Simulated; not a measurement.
**Cost against accuracy in the optics of BaTiO3**

Aim: to see which settings the spectrum of BaTiO3 depends on, and what each costs.

Main program and level: unnamed code; DFT, PBE, plane-wave PAW, default files, scalar-relativistic, independent-particle optical response without local fields.

This is a report of a sequence of runs, with most program output left out.

### 1. The structure

The structure is cubic, space group Pm-3m (No. 221). Conventional cell: a = 4.006 Å, b = 4.006 Å, c = 4.006 Å, α = 90.00°, β = 90.00°, γ = 90.00°. Nearest to Ba lie 12 O at 2.83 Å. Nearest to Ti lie 6 O at 2.00 Å. Nearest to O lie 2 Ti at 2.00 Å and 4 Ba at 2.83 Å. Farther neighbours and most contacts between anions are not listed.

Structure file:

```cif
data_structure
_symmetry_space_group_name_H-M 'P 1'
_symmetry_Int_Tables_number 1
_cell_length_a 4.0060
_cell_length_b 4.0060
_cell_length_c 4.0060
_cell_angle_alpha 90.000
_cell_angle_beta 90.000
_cell_angle_gamma 90.000
_cell_volume 64.29
loop_
_atom_site_label
_atom_site_type_symbol
_atom_site_fract_x
_atom_site_fract_y
_atom_site_fract_z
_atom_site_occupancy
Ba1 Ba 0.50000 0.50000 0.50000 1
Ti2 Ti 0.00000 0.00000 0.00000 1
O3 O 0.00000 0.00000 0.50000 1
O4 O 0.00000 0.50000 0.00000 1
O5 O 0.50000 0.00000 0.00000 1
```

### 2. Spectrum

The spectrum is a sum over vertical transitions between filled and empty bands at the fixed density, so many empty bands are needed.

Input file input.yaml:

```yaml
crystal:
  lattice:
    - [4.006, 0.0, 0.0]
    - [0.0, 4.006, 0.0]
    - [0.0, 0.0, 4.006]
  atoms:
    - { symbol: Ba, position: [0.5, 0.5, 0.5] }
    - { symbol: Ti, position: [0.0, 0.0, 0.0] }
    - { symbol: O, position: [0.0, 0.0, 0.5] }
    - { symbol: O, position: [0.0, 0.5, 0.0] }
    - { symbol: O, position: [0.5, 0.0, 0.0] }
kpoints:
  mp_grid: { grid: [6, 6, 6] }
scf:
  occupations: { method: fixed }
hamiltonian:
  xc: pbe
  pseudopotentials: { kind: paw }
output:
  optics:
    e_range: [0, 14]
    de: 0.05
    sigma: 0.1
    nscf_kmesh: { grid: [6, 6, 6] }
    bands: { spectra_wanted_up_to: 14 }
```

Run with:

```
dft run input.yaml --threads 4 --pin off --max-ram 8192MiB --backend cpu --events-out ev --progress --plain --runs-dir out
```

It took 9.5 s on 4 threads of Intel Xeon Platinum 8488C (Sapphire Rapids), shared host; peak memory 0.83 GiB.

This step gave:

```
electronic dielectric constant ε∞, mean over x, y and z (by symmetry where fewer were run)                                                          : 6.834
absorption onset, first axis (α over 10⁴ cm⁻¹, or the direct gap if that lies higher)                                                               : 1.933 eV
main peak of Im epsilon, first axis                                                                                                                 : 4.251 eV
photocurrent from vertical transitions in a film 500 nm thick on a perfect mirror (two passes), AM1.5G, no front reflection, all carriers collected : 15.83 mA/cm²
least direct gap on the mesh                                                                                                                        : 1.913 eV
bands summed                                                                                                                                        : 44
spectra valid up to                                                                                                                                 : 17.13 eV
program's estimate of the k-sum error in Im epsilon                                                                                                 : 0.22 %
electrons in the f-sum                                                                                                                              : 22.11
```

The Im ε, any direction by photon energy; read off at these points:

```csv
photon energy (eV),"Im ε, any direction"
1.50,0
2.00,0.577
2.50,2.53
3.00,4.12
3.50,6.42
4.00,9.59
4.25,9.84
4.50,5.57
5.00,3.56
5.50,2.77
6.00,2.52
6.50,4.08
7.00,4.64
7.50,3.59
8.00,3.83
8.50,5.07
8.80,5.41
9.00,4.80
9.50,4.10
10.00,4.71
10.50,4.45
11.00,3.58
11.50,2.75
12.00,2.68
12.50,1.35
13.00,1.17
13.50,0.999
```

The most distinct maxima of the Im ε, any direction lie at 4.25, 7.00 and 8.80 eV, the highest at 4.25 eV. 

### 3. Scissors of 0.4 eV

The gap is opened by hand; the transitions move up and the static response falls.

input.yaml: that of step 2 with these lines changed.

```diff
@@ -23,2 +23,3 @@
     sigma: 0.1
+    scissors: 0.4
     nscf_kmesh: { grid: [6, 6, 6] }
```

The job ended after 9.3 s (4 threads; peak memory 0.83 GiB).

Read-outs, printed or worked out from the files:

```
electronic dielectric constant ε∞, mean over x, y and z (by symmetry where fewer were run)                                                          : 6.429
absorption onset, first axis (α over 10⁴ cm⁻¹, or the direct gap if that lies higher)                                                               : 2.318 eV
main peak of Im epsilon, first axis                                                                                                                 : 4.651 eV
photocurrent from vertical transitions in a film 500 nm thick on a perfect mirror (two passes), AM1.5G, no front reflection, all carriers collected : 8.402 mA/cm²
least direct gap on the mesh                                                                                                                        : 2.313 eV
bands summed                                                                                                                                        : 43
spectra valid up to                                                                                                                                 : 17.03 eV
program's estimate of the k-sum error in Im epsilon                                                                                                 : 0.25 %
electrons in the f-sum                                                                                                                              : 21.44
```

The runs together. The Im ε by photon energy; read off at these points:

```csv
photon energy (eV),base run,scissors of 0.4 eV
1.500,0,0
1.750,0.00290,0
2.000,0.577,0
2.250,1.44,0.0672
2.500,2.53,0.952
2.750,3.43,1.79
3.000,4.12,3.22
3.250,5.34,3.39
3.500,6.42,4.63
3.750,7.35,5.95
4.000,9.59,6.72
4.250,9.84,8.06
4.500,5.57,9.73
4.650,5.06,9.84
4.750,4.70,8.90
5.000,3.56,5.10
5.250,2.91,4.22
5.500,2.77,3.23
5.750,2.67,2.85
6.000,2.52,2.72
6.250,3.05,2.66
6.500,4.08,2.46
6.750,4.27,3.67
7.000,4.64,4.11
7.250,4.20,4.37
7.500,3.59,4.50
7.750,3.51,4.04
8.000,3.83,3.44
8.250,4.50,3.60
8.500,5.07,4.10
8.750,5.34,4.77
8.800,5.41,4.94
9.000,4.80,5.01
9.200,4.64,5.42
9.250,4.45,5.38
9.500,4.10,4.68
9.750,4.47,4.13
10.000,4.71,4.13
10.250,4.36,4.82
10.500,4.45,4.52
10.750,3.12,4.34
11.000,3.58,3.85
11.250,3.03,3.17
11.500,2.75,3.40
11.750,3.16,2.87
12.000,2.68,2.90
12.250,1.84,3.10
12.500,1.35,2.24
12.750,1.21,1.61
13.000,1.17,1.24
13.250,0.987,1.23
13.500,0.999,1.07
13.750,0.918,-
```

ε∞ goes from 6.83 to 6.43, the least direct gap goes from 1.91 to 2.31 eV, the onset goes from 1.93 to 2.32 eV and the main peak goes from 4.25 to 4.65 eV, at about the same cost.

### 4. Scissors of 0.8 eV

input.yaml: that of step 3 with these lines changed.

```diff
@@ -23,3 +23,3 @@
     sigma: 0.1
-    scissors: 0.4
+    scissors: 0.8
     nscf_kmesh: { grid: [6, 6, 6] }
```

The job ended after 9.2 s (4 threads; peak memory 0.8 GiB; 34 s of CPU time).

Numbers from this step:

* electronic dielectric constant ε∞, mean over x, y and z (by symmetry where fewer were run): 6.089
* absorption onset, first axis (α over 10⁴ cm⁻¹, or the direct gap if that lies higher): 2.713 eV
* main peak of Im epsilon, first axis: 5.051 eV
* photocurrent from vertical transitions in a film 500 nm thick on a perfect mirror (two passes), AM1.5G, no front reflection, all carriers collected: 3.715 mA/cm²
* least direct gap on the mesh: 2.713 eV
* bands summed: 42
* spectra valid up to: 17.29 eV
* program's estimate of the k-sum error in Im epsilon: 0.27 %
* electrons in the f-sum: 20.80

The runs together. The Im ε by photon energy; read off at these points:

```csv
photon energy (eV),base run,scissors of 0.8 eV
1.500,0,0
1.750,0.00290,0
2.000,0.577,0
2.250,1.44,0
2.500,2.53,3.2e-4
2.750,3.43,0.366
3.000,4.12,1.28
3.250,5.34,2.23
3.500,6.42,3.48
3.750,7.35,3.81
4.000,9.59,5.06
4.250,9.84,6.29
4.500,5.57,7.11
4.750,4.70,9.13
5.000,3.56,9.67
5.050,3.38,9.84
5.250,2.91,6.41
5.500,2.77,4.93
5.750,2.67,3.77
6.000,2.52,2.99
6.250,3.05,2.81
6.500,4.08,2.69
6.750,4.27,2.61
7.000,4.64,2.76
7.250,4.20,4.04
7.500,3.59,4.24
7.750,3.51,4.60
8.000,3.83,4.28
8.250,4.50,3.75
8.500,5.07,3.47
8.750,5.34,3.73
8.800,5.41,3.83
9.000,4.80,4.39
9.250,4.45,5.06
9.500,4.10,5.20
9.600,4.13,5.41
9.750,4.47,5.01
10.000,4.71,4.64
10.250,4.36,4.07
10.500,4.45,4.25
10.750,3.12,4.78
11.000,3.58,4.41
11.250,3.03,4.50
11.500,2.75,3.26
11.750,3.16,3.51
12.000,2.68,3.14
12.250,1.84,2.75
12.500,1.35,3.10
12.750,1.21,2.86
13.000,1.17,1.94
13.250,0.987,1.42
13.500,0.999,1.20
13.750,0.918,1.20
```

ε∞ goes from 6.83 to 6.09, the least direct gap goes from 1.91 to 2.71 eV, the onset goes from 1.93 to 2.71 eV and the main peak goes from 4.25 to 5.05 eV, at about the same cost.

### 5. Scissors of 1.2 eV

input.yaml: that of step 4 with these lines changed.

```diff
@@ -23,3 +23,3 @@
     sigma: 0.1
-    scissors: 0.8
+    scissors: 1.2
     nscf_kmesh: { grid: [6, 6, 6] }
```

It took 8.8 s on 4 threads; peak memory 0.81 GiB; 32 s of CPU time.

This step gave:

- electronic dielectric constant ε∞, mean over x, y and z (by symmetry where fewer were run): 5.797
- absorption onset, first axis (α over 10⁴ cm⁻¹, or the direct gap if that lies higher): 3.113 eV
- main peak of Im epsilon, first axis: 5.451 eV
- photocurrent from vertical transitions in a film 500 nm thick on a perfect mirror (two passes), AM1.5G, no front reflection, all carriers collected: 1.279 mA/cm²
- least direct gap on the mesh: 3.113 eV
- spectra valid up to: 17.69 eV

The runs together. Table of Im ε by photon energy; read off at these points:

```csv
photon energy (eV),base run,scissors of 1.2 eV
1.50,0,0
2.00,0.577,0
2.50,2.53,0
3.00,4.12,0.0170
3.50,6.42,1.61
4.00,9.59,3.38
4.25,9.84,4.40
4.50,5.57,5.66
5.00,3.56,7.66
5.50,2.77,9.69
6.00,2.52,4.45
6.50,4.08,2.86
7.00,4.64,2.66
7.50,3.59,3.37
8.00,3.83,4.30
8.50,5.07,4.13
8.80,5.41,3.44
9.00,4.80,3.55
9.50,4.10,4.62
10.00,4.71,5.41
10.50,4.45,4.26
11.00,3.58,4.70
11.50,2.75,4.33
12.00,2.68,3.09
12.50,1.35,2.94
13.00,1.17,3.16
13.50,0.999,1.73
```

ε∞ goes from 6.83 to 5.80, the least direct gap goes from 1.91 to 3.11 eV, the onset goes from 1.93 to 3.11 eV and the main peak goes from 4.25 to 5.45 eV, at about the same cost.

### 6. Scissors of 1.6 eV

input.yaml: that of step 5 with these lines changed.

```diff
@@ -23,3 +23,3 @@
     sigma: 0.1
-    scissors: 1.2
+    scissors: 1.6
     nscf_kmesh: { grid: [6, 6, 6] }
```

The job ended after 8.3 s (4 threads; peak memory 0.8 GiB; 30 s of CPU time).

This step gave:

```
electronic dielectric constant ε∞, mean over x, y and z (by symmetry where fewer were run)                                                          : 5.542
absorption onset, first axis (α over 10⁴ cm⁻¹, or the direct gap if that lies higher)                                                               : 3.513 eV
main peak of Im epsilon, first axis                                                                                                                 : 5.851 eV
photocurrent from vertical transitions in a film 500 nm thick on a perfect mirror (two passes), AM1.5G, no front reflection, all carriers collected : 0.4035 mA/cm²
least direct gap on the mesh                                                                                                                        : 3.513 eV
bands summed                                                                                                                                        : 41
spectra valid up to                                                                                                                                 : 17.47 eV
program's estimate of the k-sum error in Im epsilon                                                                                                 : 0.28 %
electrons in the f-sum                                                                                                                              : 20.24
```

The runs together. Table of Im ε by photon energy; read off at these points:

```csv
photon energy (eV),base run,scissors of 1.6 eV
1.50,0,0
2.00,0.577,0
2.50,2.53,0
3.00,4.12,0
3.50,6.42,0.183
4.00,9.59,1.99
4.25,9.84,3.43
4.50,5.57,3.54
5.00,3.56,6.15
5.50,2.77,8.57
5.85,2.66,9.85
6.00,2.52,7.65
6.50,4.08,4.00
7.00,4.64,2.84
7.50,3.59,2.65
8.00,3.83,3.90
8.50,5.07,4.49
8.80,5.41,4.28
9.00,4.80,3.91
9.50,4.10,3.65
10.00,4.71,4.95
10.40,4.42,5.41
10.50,4.45,5.23
11.00,3.58,4.07
11.50,2.75,4.83
12.00,2.68,4.42
12.50,1.35,3.34
13.00,1.17,2.80
13.50,0.999,3.00
```

ε∞ goes from 6.83 to 5.54, the least direct gap goes from 1.91 to 3.51 eV, the onset goes from 1.93 to 3.51 eV and the main peak goes from 4.25 to 5.85 eV, at about the same cost.

### 7. Scissors of 2 eV

input.yaml: that of step 6 with these lines changed.

```diff
@@ -23,3 +23,3 @@
     sigma: 0.1
-    scissors: 1.6
+    scissors: 2.0
     nscf_kmesh: { grid: [6, 6, 6] }
```

It took 8.1 s on 4 threads; peak memory 0.79 GiB.

Numbers from this step:

| Quantity | Value |
| --- | --- |
| electronic dielectric constant ε∞, mean over x, y and z (by symmetry where fewer were run) | 5.319 |
| absorption onset, first axis (α over 10⁴ cm⁻¹, or the direct gap if that lies higher) | 3.913 eV |
| main peak of Im epsilon, first axis | 6.251 eV |
| least direct gap on the mesh | 3.913 eV |
| bands summed | 40 |
| spectra valid up to | 15.79 eV |
| program's estimate of the k-sum error in Im epsilon | 0.29 % |
| electrons in the f-sum | 19.81 |

The runs together. Im ε against photon energy; read off at these points:

```csv
photon energy (eV),base run,scissors of 2 eV
1.50,0,0
2.00,0.577,0
2.50,2.53,0
3.00,4.12,0
3.50,6.42,0
4.00,9.59,0.576
4.25,9.84,1.44
4.50,5.57,2.53
5.00,3.56,4.12
5.50,2.77,6.42
6.00,2.52,9.59
6.25,3.05,9.85
6.50,4.08,5.57
7.00,4.64,3.56
7.50,3.59,2.77
8.00,3.83,2.52
8.50,5.07,4.08
8.80,5.41,4.30
9.00,4.80,4.65
9.50,4.10,3.60
10.00,4.71,3.83
10.50,4.45,5.07
10.80,3.09,5.41
11.00,3.58,4.80
11.50,2.75,4.10
12.00,2.68,4.70
12.50,1.35,4.45
13.00,1.17,3.58
13.50,0.999,2.75
```

ε∞ goes from 6.83 to 5.32, the least direct gap goes from 1.91 to 3.91 eV, the onset goes from 1.93 to 3.91 eV and the main peak goes from 4.25 to 6.25 eV, at about the same cost.

### 8. Runs side by side

Times are for 4 threads of Intel Xeon Platinum 8488C (Sapphire Rapids), shared host. Results by setting:

```csv
no.,run,least direct gap on the mesh (eV),"absorption onset, first axis (α over 10⁴ cm⁻¹, or the direct gap if that lies higher) (eV)","electronic dielectric constant ε∞, mean over x, y and z (by symmetry where fewer were run)","main peak of Im epsilon, first axis (eV)",time,memory (GiB)
1,spectrum,1.913,1.933,6.834,4.251,9.5 s,0.83
2,scissors of 0.4 eV,2.313,2.318,6.429,4.651,9.3 s,0.83
3,scissors of 0.8 eV,2.713,2.713,6.089,5.051,9.2 s,0.80
4,scissors of 1.2 eV,3.113,3.113,5.797,5.451,8.8 s,0.81
5,scissors of 1.6 eV,3.513,3.513,5.542,5.851,8.3 s,0.80
6,scissors of 2 eV,3.913,3.913,5.319,6.251,8.1 s,0.79
```

### 9. Summary of results

```yaml
electronic_dielectric_constant_eps_infinity_mean_over_x_y_and_z_by_symmetry_where_fewer_were_run_independent_particles: 6.83
absorption_onset_first_axis_alpha_over_1e4_cm_minus1_or_the_direct_gap_if_that_lies_higher: 1.93 eV
main_peak_of_im_epsilon_first_axis: 4.25 eV
photocurrent_from_vertical_transitions_in_a_film_500_nm_thick_on_a_perfect_mirror_two_passes_am1p5g_no_front_reflection_all_carriers_collected: 15.8 mA/cm²
```

In words: ε∞ moves most in “scissors of 2 eV” (-22 %), “scissors of 1.6 eV” (-19 %) and “scissors of 1.2 eV” (-15 %). Absorption passes 10⁴ cm⁻¹ from the direct gap on, 1.91 eV, inside the visible range. Across the runs of step 8 the least direct gap on the mesh runs from 1.91 eV (spectrum) to 3.91 eV (scissors of 2 eV). Excitons and phonon-assisted transitions are missing, and so are local fields; PBE gaps are as a rule too small, which pulls the onset down and ε∞ up. In the base run ε includes the program's bounded estimate of what the bands above those summed add. Spin-orbit coupling is left out although heavy atoms are present.

[Logs are printed without paths, hosts, clocks, repeated set-up lines and the standing remarks that a program may print on its own settings, such as how far it seeks lower states.]

[Hosts, paths, dates, database ids (printed as entryN), source tags and the programs' standing remarks are cut or masked in the printed files.]
